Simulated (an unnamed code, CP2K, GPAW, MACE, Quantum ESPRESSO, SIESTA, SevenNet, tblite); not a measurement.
# Amorphous polyisobutylene (as short chains C10H22) at 400 K (64 atoms): one structure in several programs

How near do other programs and methods come to a plane-wave reference for amorphous polyisobutylene (as short chains C10H22) at 400 K (64 atoms)? A plane-wave run serves as the reference.

Program: Quantum ESPRESSO 7.5. Level of theory: Kohn-Sham DFT, PBE, SSSP efficiency 1.3.0 pseudopotentials, plane waves. Results are calculated unless marked as measured.

## Step 1: Starting point

The cell holds 64 atoms: 20 C and 44 H. Its edges and angles: a = 8.318 Å, b = 8.318 Å, c = 8.318 Å, α = 90.0°, β = 90.0°, γ = 90.0°. 2 polyisobutylene chains of 2 units with methyl end groups placed at random, at 0.821 g/cm³; overlaps pushed apart, then 20 ps at 800 K with MMFF94 bonds, angles, torsions, charges and radii (Halgren, J. Comput. Chem. 17, 490 (1996)) in harmonic and 12-6 forms. Snapshot after 30 ps at 400 K and fixed volume. Then every atom was moved at random, 0.03 Å r.m.s. a Cartesian component (hydrogen 0.6 of that).

## Step 2: Reference: Quantum ESPRESSO, plane waves

Contents of pw.in:

```
&control
  calculation = 'scf'
  pseudo_dir = './pseudo'
  outdir = './tmp'
  disk_io = 'none'
  tprnfor = .true.
  tstress = .true.
/
&system
  ibrav = 0
  nat = 64
  ntyp = 2
  ecutwfc = 45
  ecutrho = 360
  nosym = .true.
  occupations = 'smearing'
  smearing = 'fd'
  degauss = 0.003675
/
&electrons
  conv_thr = 3.2e-07
  electron_maxstep = 100
  mixing_beta = 0.4
  mixing_mode = 'plain'
  diagonalization = 'david'
/
ATOMIC_SPECIES
C 12.011 C.upf
H 1.008 H.upf
CELL_PARAMETERS angstrom
8.31826 0.00000 0.00000
0.00000 8.31826 0.00000
0.00000 0.00000 8.31826
ATOMIC_POSITIONS crystal
C 0.59360 0.16654 0.11106
C 0.61641 0.22120 0.27984
C 0.50005 0.18472 0.40307
C 0.55768 0.22241 0.57876
C 0.48849 0.00798 0.42325
C 0.32421 0.24295 0.36152
C 0.28289 0.42397 0.36809
C 0.24125 0.47848 0.54228
C 0.11966 0.44058 0.27762
C 0.41408 0.54194 0.29701
H 0.47243 0.18900 0.05234
H 0.67130 0.22407 0.02038
[... 48 atom lines left out ...]
H 0.64169 0.51177 0.96579
H 0.82559 0.71577 0.58809
H 0.64379 0.78583 0.66121
H 0.67129 0.57145 0.64156
K_POINTS gamma
```

Command:

```sh
$ OMP_NUM_THREADS=1 pw.x -in pw.in > output.txt
```

What it wrote:

```text
Program PWSCF
     gamma-point specific algorithms are used
     sticks:   dense  smooth     PW     G-vecs:    dense   smooth      PW
     Sum        7089    3545    885               448327   158619   19837
     bravais-lattice index     =            0
     lattice parameter (alat)  =      15.7192  a.u.
     unit-cell volume          =    3884.1328 (a.u.)^3
     number of atoms/cell      =           64
     number of atomic types    =            2
     number of electrons       =       124.00
     number of Kohn-Sham states=           74
     kinetic-energy cutoff     =      45.0000  Ry
     charge density cutoff     =     360.0000  Ry
     scf convergence threshold =      3.2E-07
     mixing beta               =       0.4000
[... lines left out ...]
     number of k points=     1  Fermi-Dirac smearing, width (Ry)=  0.0037
[... lines left out ...]
     total energy              =    -419.87836090 Ry
[... lines left out ...]
     total energy              =    -420.65623710 Ry
[... lines left out ...]
     total energy              =    -420.63091091 Ry
[... lines left out ...]
     total energy              =    -420.64264549 Ry
[... lines left out ...]
     total energy              =    -420.64264622 Ry
[... lines left out ...]
   -16.6199 -16.4226 -15.5895 -15.3812 -14.0343 -13.8592 -12.6424 -12.5816
   -12.5146 -12.3465 -12.1720 -12.1034 -11.9179 -11.9065 -11.1761 -10.7235
    -9.2730  -8.9363  -8.3006  -8.1470  -7.1614  -7.0297  -6.9776  -6.8727
[...]
-2.6709  -2.6219  -2.4051  -2.3264  -1.9609  -1.8823   3.4997   4.2152
     4.8131   5.0940   5.1718   5.2861   5.4042   5.6835   5.7118   5.7985
     5.9789   6.1354
     the Fermi energy is     0.6966 ev
!    total energy              =    -420.64264633 Ry
     estimated scf accuracy    <       0.00000007 Ry
     smearing contrib. (-TS)   =       0.00000000 Ry
     internal energy E=F+TS    =    -420.64264633 Ry
     The total energy is F=E-TS. E is the sum of the following terms:
     one-electron contribution =    -328.42572447 Ry
     hartree contribution      =     201.04590700 Ry
     xc contribution           =    -125.16263027 Ry
     ewald contribution        =     -44.81255082 Ry
     one-center paw contrib.   =    -123.28764779 Ry
     convergence has been achieved in   9 iterations
     Forces acting on atoms (cartesian axes, Ry/au):
     atom    1 type  1   force =    -0.05241942    0.04791142   -0.09865992
     atom    2 type  1   force =     0.16854548    0.00947273   -0.02481250
     atom    3 type  1   force =    -0.09612076   -0.04292408    0.10672717
[...]
atom   63 type  2   force =    -0.03625956    0.03212249   -0.00246000
     atom   64 type  2   force =     0.03750229    0.06797343    0.03919432
     Total force =     0.784137     Total SCF correction =     0.000351
     Computing stress (Cartesian axis) and pressure
          total   stress  (Ry/bohr**3)                   (kbar)     P=       43.24
   0.00032307  -0.00000571   0.00007502           47.53       -0.84       11.04
  -0.00000571   0.00027798   0.00008894           -0.84       40.89       13.08
   0.00007502   0.00008894   0.00028071           11.04       13.08       41.29
     Message from routine punch:
     Nothing written, as per user request (disk_io='none')
```

Elapsed: 45 s, on 1 thread of Arm Neoverse V1, shared host; peak memory 0.63 GiB.

Banners, paths, timers and routine set-up lines are dropped from the logs unmarked, and long logs keep their key lines alone; longer cuts are marked.

Numbers from this run:

```
r.m.s. force component                           : 1.455 eV/Å
longest force                                    : 6.794 eV/Å
pressure                                         : 4.324 GPa
gap (highest filled to lowest empty level) : 5.382 eV
```

## Step 3: Structure statistics

Pair distribution functions g(r), in bins of 0.2 Å:

```csv
r (Å),total,H-H,H-C,C-C
1.00,2.42,0.00,5.65,0.00
1.20,1.74,0.00,4.04,0.00
1.40,0.32,0.00,0.00,3.27
1.60,1.09,1.14,0.00,5.63
1.80,0.93,1.95,0.00,0.00
2.00,0.43,0.46,0.50,0.00
2.20,1.30,0.73,2.19,0.22
2.40,0.93,1.06,0.50,2.13
2.60,1.37,1.26,1.25,2.42
2.80,1.09,0.76,1.60,0.45
3.00,0.79,0.81,0.88,0.25
3.20,0.81,0.89,0.82,0.45
3.40,1.09,0.96,1.27,0.90
3.60,1.04,1.40,0.81,0.36
3.80,0.87,1.18,0.60,0.64
4.00,0.78,0.83,0.75,0.65
```

Bonds by pair of elements; cutoffs follow the first minimum of g(r), held within bounds set by covalent radii, and pairs that aren't listed don't count as bonded (cutoffs were set anew for this text, so counts can differ from the run's own analysis):

```csv
pair A-B,cutoff (Å),bonds,mean length (Å),spread (Å),shortest (Å),B about A,A about B
H-C,1.34,44,1.09,0.045,1.00,1,2.2
C-C,1.85,18,1.53,0.06,1.41,1.8,1.8
```

How many atoms have how many bonded neighbours:

```csv
element,mean,1,4
C,4,0,20
H,1,44,0
```

## Step 4: What was run beside it

The programs:
- CP2K 2026.2: Gaussian basis with GTH pseudopotentials and a plane-wave density; labels give functional, basis (MOLOPT sets; SR short-range, UZH the newer set with its own potentials), grid cutoff/relative cutoff and solver (OT: orbital transformation; TRS4, TC2, SIGN: linear-scaling purification with its sparsity filter), or its built-in tight binding.
- GPAW 26.7.0: PAW with atomic orbitals (LCAO), plane waves or a real-space grid of spacing h.
- MACE: machine-learned potential, published weights.
- Quantum ESPRESSO 7.5: plane waves; labels (QE) give functional, pseudopotential set and cutoffs of waves/density.
- SIESTA 5.4.2: numerical atomic orbitals, whose automatically made sets are far from complete, with PseudoDojo norm-conserving potentials that we converted to its format (checked against plane waves on the same files for H, C, O, Si, Ge and Ca alone); labels give functional, basis size, energy shift and mesh cutoff.
- SevenNet: machine-learned potential, published weights.
- tblite 0.8.0: extended tight binding, driven from Python.

All use the same cell and atoms; the electronic-structure runs use the same k-mesh, and an electronic temperature of 580 K (0.05 eV) where levels are smeared.

Differences are against the plane-wave reference, forces as r.m.s. over components; share is that over the reference's r.m.s. force, slope the least-squares factor from reference forces to these. Total energies of different programs have different zeros and aren't compared.

```csv
run,"Δ force, r.m.s. (meV/Å)",share (%),slope,Δ pressure (GPa),Δ gap (eV),cores,CPU time,memory (GiB)
reference,-,-,-,-,-,1,45 s,0.63
"CP2K GFN1-xTB, OT DIIS",191,13.1,0.996,-1.86,-,1,-,-
"CP2K LDA, DZVP-MOLOPT-SR, 450/50 Ry, OT CG",154,10.6,1.011,-2.04,1.46,2,-,-
"CP2K PBE+D3(BJ), DZVP-MOLOPT-SR, 450/50 Ry, OT CG",58.2,4.00,1.028,-0.530,1.77,2,-,-
"CP2K PBE, DZVP-MOLOPT-SR, 315/50 Ry, OT CG (coarse)",58.5,4.02,1.029,0.278,1.77,2,-,-
"CP2K PBE, DZVP-MOLOPT-SR, 450/20 Ry, OT CG (coarse)",59.6,4.10,1.029,0.291,1.76,2,-,-
"CP2K PBE, DZVP-MOLOPT-SR, 450/50 Ry, OT CG",59.0,4.06,1.029,0.276,1.77,2,-,-
"CP2K PBE, DZVP-MOLOPT-SR, 450/50 Ry, diagonalisation",59.0,4.06,1.029,0.276,1.77,2,-,-
"CP2K PBE, TZVP-UZH, 450/50 Ry, OT CG",30.9,2.12,1.016,0.522,0.763,4,-,-
"CP2K PBEsol, PBE potentials, DZVP-MOLOPT-SR, 450/50 Ry, OT CG",106,7.27,1.036,0.184,1.71,2,-,-
"GPAW PBE, LCAO dzp, h 0.2 Å",288,19.8,1.081,-,0.550,1,-,-
"GPAW PBE, LCAO dzp, h 0.2 Å, other mixer settings",288,19.8,1.081,-,0.550,1,-,-
"GPAW PBE, LCAO sz(dzp), h 0.2 Å (coarse)",1657,114,1.364,-,4.02,1,-,-
"GPAW PBE, LCAO szp(dzp), h 0.2 Å (coarse)",1143,78.5,1.180,-,3.36,1,-,-
"GPAW PBE, grid h 0.18 Å",7.52,0.517,1.001,-,0.0126,1,-,-
MACE MP-0b2 small potential,104,7.16,0.970,-0.0127,-,1,-,-
MACE MPA-0 medium potential,80.2,5.51,1.003,1.67,-,1,-,-
"QE PBE+D3(BJ), sssp-1.3.0-efficiency, 45/360 Ry",4.32,0.297,0.999,-0.809,0,1,42 s,0.63
"QE PBE, sssp-1.3.0-efficiency, 45/360 Ry, paro",0.185,0.0127,1.000,0.003,-2.0e-4,2,53 s,0.66
"SIESTA PBE, TZP, shift 0.01 Ry, mesh 300 Ry",334,23.0,1.096,3.46,0.518,2,-,-
SevenNet 0 potential,112,7.68,0.984,-0.148,-,1,-,-
tblite GFN1-xTB,190,13.1,0.996,-1.82,-,1,-,-
tblite GFN2-xTB,214,14.7,0.959,-2.19,-,1,-,-
```

Rows marked coarse were listed beforehand as settings not expected to be converged; some can still land near the reference.

CPU time is summed over cores on a shared host, where runs went side by side, so it is rough. Memory under MPI is the largest rank's times the ranks.

Runs without a result: CP2K PBE, TZVP-MOLOPT, 450/50 Ry, OT CG (cut off at its time limit); CP2K PBE0 with truncated exchange and ADMM, PBE0 potentials, DZVP-UZH, 450/50 Ry, OT DIIS (cut off at its time limit).

Mean charges by element (e), by run and scheme:

```csv
run,scheme,C,H
"CP2K GFN1-xTB, OT DIIS",Mulliken,-0.06,+0.03
"CP2K LDA, DZVP-MOLOPT-SR, 450/50 Ry, OT CG",Mulliken,-0.22,+0.10
"CP2K LDA, DZVP-MOLOPT-SR, 450/50 Ry, OT CG",Hirshfeld,-0.09,+0.04
"CP2K PBE+D3(BJ), DZVP-MOLOPT-SR, 450/50 Ry, OT CG",Mulliken,-0.16,+0.07
"CP2K PBE+D3(BJ), DZVP-MOLOPT-SR, 450/50 Ry, OT CG",Hirshfeld,-0.08,+0.04
"CP2K PBE, DZVP-MOLOPT-SR, 315/50 Ry, OT CG",Mulliken,-0.16,+0.07
"CP2K PBE, DZVP-MOLOPT-SR, 315/50 Ry, OT CG",Hirshfeld,-0.08,+0.04
"CP2K PBE, DZVP-MOLOPT-SR, 450/50 Ry, OT CG",Mulliken,-0.16,+0.07
"CP2K PBE, DZVP-MOLOPT-SR, 450/50 Ry, OT CG",Hirshfeld,-0.08,+0.04
"CP2K PBE, DZVP-MOLOPT-SR, 450/50 Ry, diagonalisation",Mulliken,-0.16,+0.07
"CP2K PBE, DZVP-MOLOPT-SR, 450/50 Ry, diagonalisation",Hirshfeld,-0.08,+0.04
"CP2K PBE, TZVP-UZH, 450/50 Ry, OT CG",Mulliken,-0.12,+0.05
"CP2K PBE, TZVP-UZH, 450/50 Ry, OT CG",Hirshfeld,-0.08,+0.04
"CP2K PBEsol, PBE potentials, DZVP-MOLOPT-SR, 450/50 Ry, OT CG",Mulliken,-0.19,+0.09
"CP2K PBEsol, PBE potentials, DZVP-MOLOPT-SR, 450/50 Ry, OT CG",Hirshfeld,-0.09,+0.04
"SIESTA PBE, TZP, shift 0.01 Ry, mesh 300 Ry",Hirshfeld,-0.04,+0.02
tblite GFN1-xTB,Mulliken,-0.06,+0.03
tblite GFN2-xTB,Mulliken,-0.06,+0.03
```

Within one program, basis, potentials and functional, energies share a zero. Each run against its twin at the usual cutoff or grid and solver:

```csv
run,twin,Δ energy (meV/atom),"Δ force, r.m.s. (meV/Å)",CPU time over the twin's
"CP2K PBE, DZVP-MOLOPT-SR, 315/50 Ry, OT CG","DZVP-MOLOPT-SR, 450/50 Ry, OT CG",-0.029,5.43,-
"CP2K PBE, DZVP-MOLOPT-SR, 450/20 Ry, OT CG","DZVP-MOLOPT-SR, 450/50 Ry, OT CG",-0.0104,6.68,-
"CP2K PBE, DZVP-MOLOPT-SR, 450/50 Ry, diagonalisation","DZVP-MOLOPT-SR, 450/50 Ry, OT CG",0,0.028,-
"GPAW PBE, LCAO dzp, h 0.2 Å, other mixer settings","LCAO dzp, h 0.2 Å",0,0.953,-
"QE PBE, sssp-1.3.0-efficiency, 45/360 Ry, paro","sssp-1.3.0-efficiency, 45/360 Ry",0,0.185,1.2 (this twin ran on 1 cores)
```

## Step 5: What came out

```json
{"reference r.m.s. force component": "1.45 eV/Å", "nearest in forces": "QE PBE, sssp-1.3.0-efficiency, 45/360 Ry, paro, 0.013 %", "farthest in forces": "GPAW PBE, LCAO sz(dzp), h 0.2 Å (coarse), 114 %"}
```

What this shows: PBE on plane waves or a grid with other potentials, cutoffs or grids, coarse settings apart, differs from the reference by 0.52 % (GPAW PBE, grid h 0.18 Å) of the r.m.s. force; this holds the reference's own error, so differences of a few per cent don't tell which side is nearer the exact PBE result. With the reference's own potentials and cutoffs, another solver or threshold moves forces by 0.013 % (QE PBE, sssp-1.3.0-efficiency, 45/360 Ry, paro). The PBE runs in local orbitals, coarse settings apart, differ by 2.1 % (CP2K PBE, TZVP-UZH, 450/50 Ry, OT CG) to 23 % (SIESTA PBE, TZP, shift 0.01 Ry, mesh 300 Ry); basis, grid and potentials can all enter. Tight binding differs by 13 % (tblite GFN1-xTB) to 15 % (tblite GFN2-xTB); it is another model, with fitted parameters of its own, and the xTB methods hold dispersion. Machine-learned potentials differ by 5.5 % (MACE MPA-0 medium potential) to 7.7 % (SevenNet 0 potential); they were trained on other programs' data. In the reference's own program, potentials and cutoffs, a change of model alone moves forces by 0.30 % (QE PBE+D3(BJ), sssp-1.3.0-efficiency, 45/360 Ry). Other rows with another functional or a dispersion term differ by 4.0 % (CP2K PBE+D3(BJ), DZVP-MOLOPT-SR, 450/50 Ry, OT CG) to 11 % (CP2K LDA, DZVP-MOLOPT-SR, 450/50 Ry, OT CG), which mixes the change of model with differences of basis and potentials, some of them made for another functional. Runs with settings chosen to be coarse differ by 4.0 % (CP2K PBE, DZVP-MOLOPT-SR, 315/50 Ry, OT CG) to 114 % (GPAW PBE, LCAO sz(dzp), h 0.2 Å), their programs' other errors included. tblite GFN1-xTB: its pressure misses by -1.8 GPa. At the same functional, gaps differ from the reference's 5.38 eV by between -0.00 and +4.02 eV. A likely cause of the wide gaps: compact atomic orbitals describe empty levels worse than filled ones. In pressure, SIESTA PBE, TZP, shift 0.01 Ry, mesh 300 Ry misses by +3.5 GPa, at the same functional. Charges hang on model, scheme and program or settings: among these rows the mean for C runs from -0.22 to -0.04 e. In the reference: filled and empty levels are parted by 5.38 eV (on the run's k-points); a semilocal functional tends to put such gaps too low. In a disordered cell it changes from sample to sample, and tail or defect levels can set it. In the reference: By these cutoffs all C atoms have 4 and all H atoms have 1 bonded neighbour. Periodic xTB results under one method name differ between programs and library versions. The reference's pressure holds the uncorrected Pulay stress of its 45 Ry basis, so small pressure differences, and their order, may be the reference's own error. Machine-learned potentials mimic data converged in k, so the reference's own k-point error enters their differences. The network of contacts between molecules at the start is that of the classical potential that made the cell, and needn't be the one that DFT or experiment would give. The reference's PBE has no dispersion term, which matters for the binding between molecules or layers. The electronic-structure runs sample only Γ, in a cell whose shortest periodic width is 8 Å.

[Also dropped from logs without a mark: logging warnings of Python, and SIESTA's first energy breakdown and zero terms.]

[Logs are printed without paths, hosts, clocks, repeated set-up lines and the standing remarks that a program may print on its own settings, such as how far it seeks lower states.]

[Hosts, paths, dates, database ids (printed as entryN), source tags and the programs' standing remarks are cut or masked in the printed files.]

[The MMFF94 radii named for the starting cell were scaled by 0.96; in molecules described by MMFF94, hydrogen bound to N, O or S took a small fixed 12-6 site in their place.]
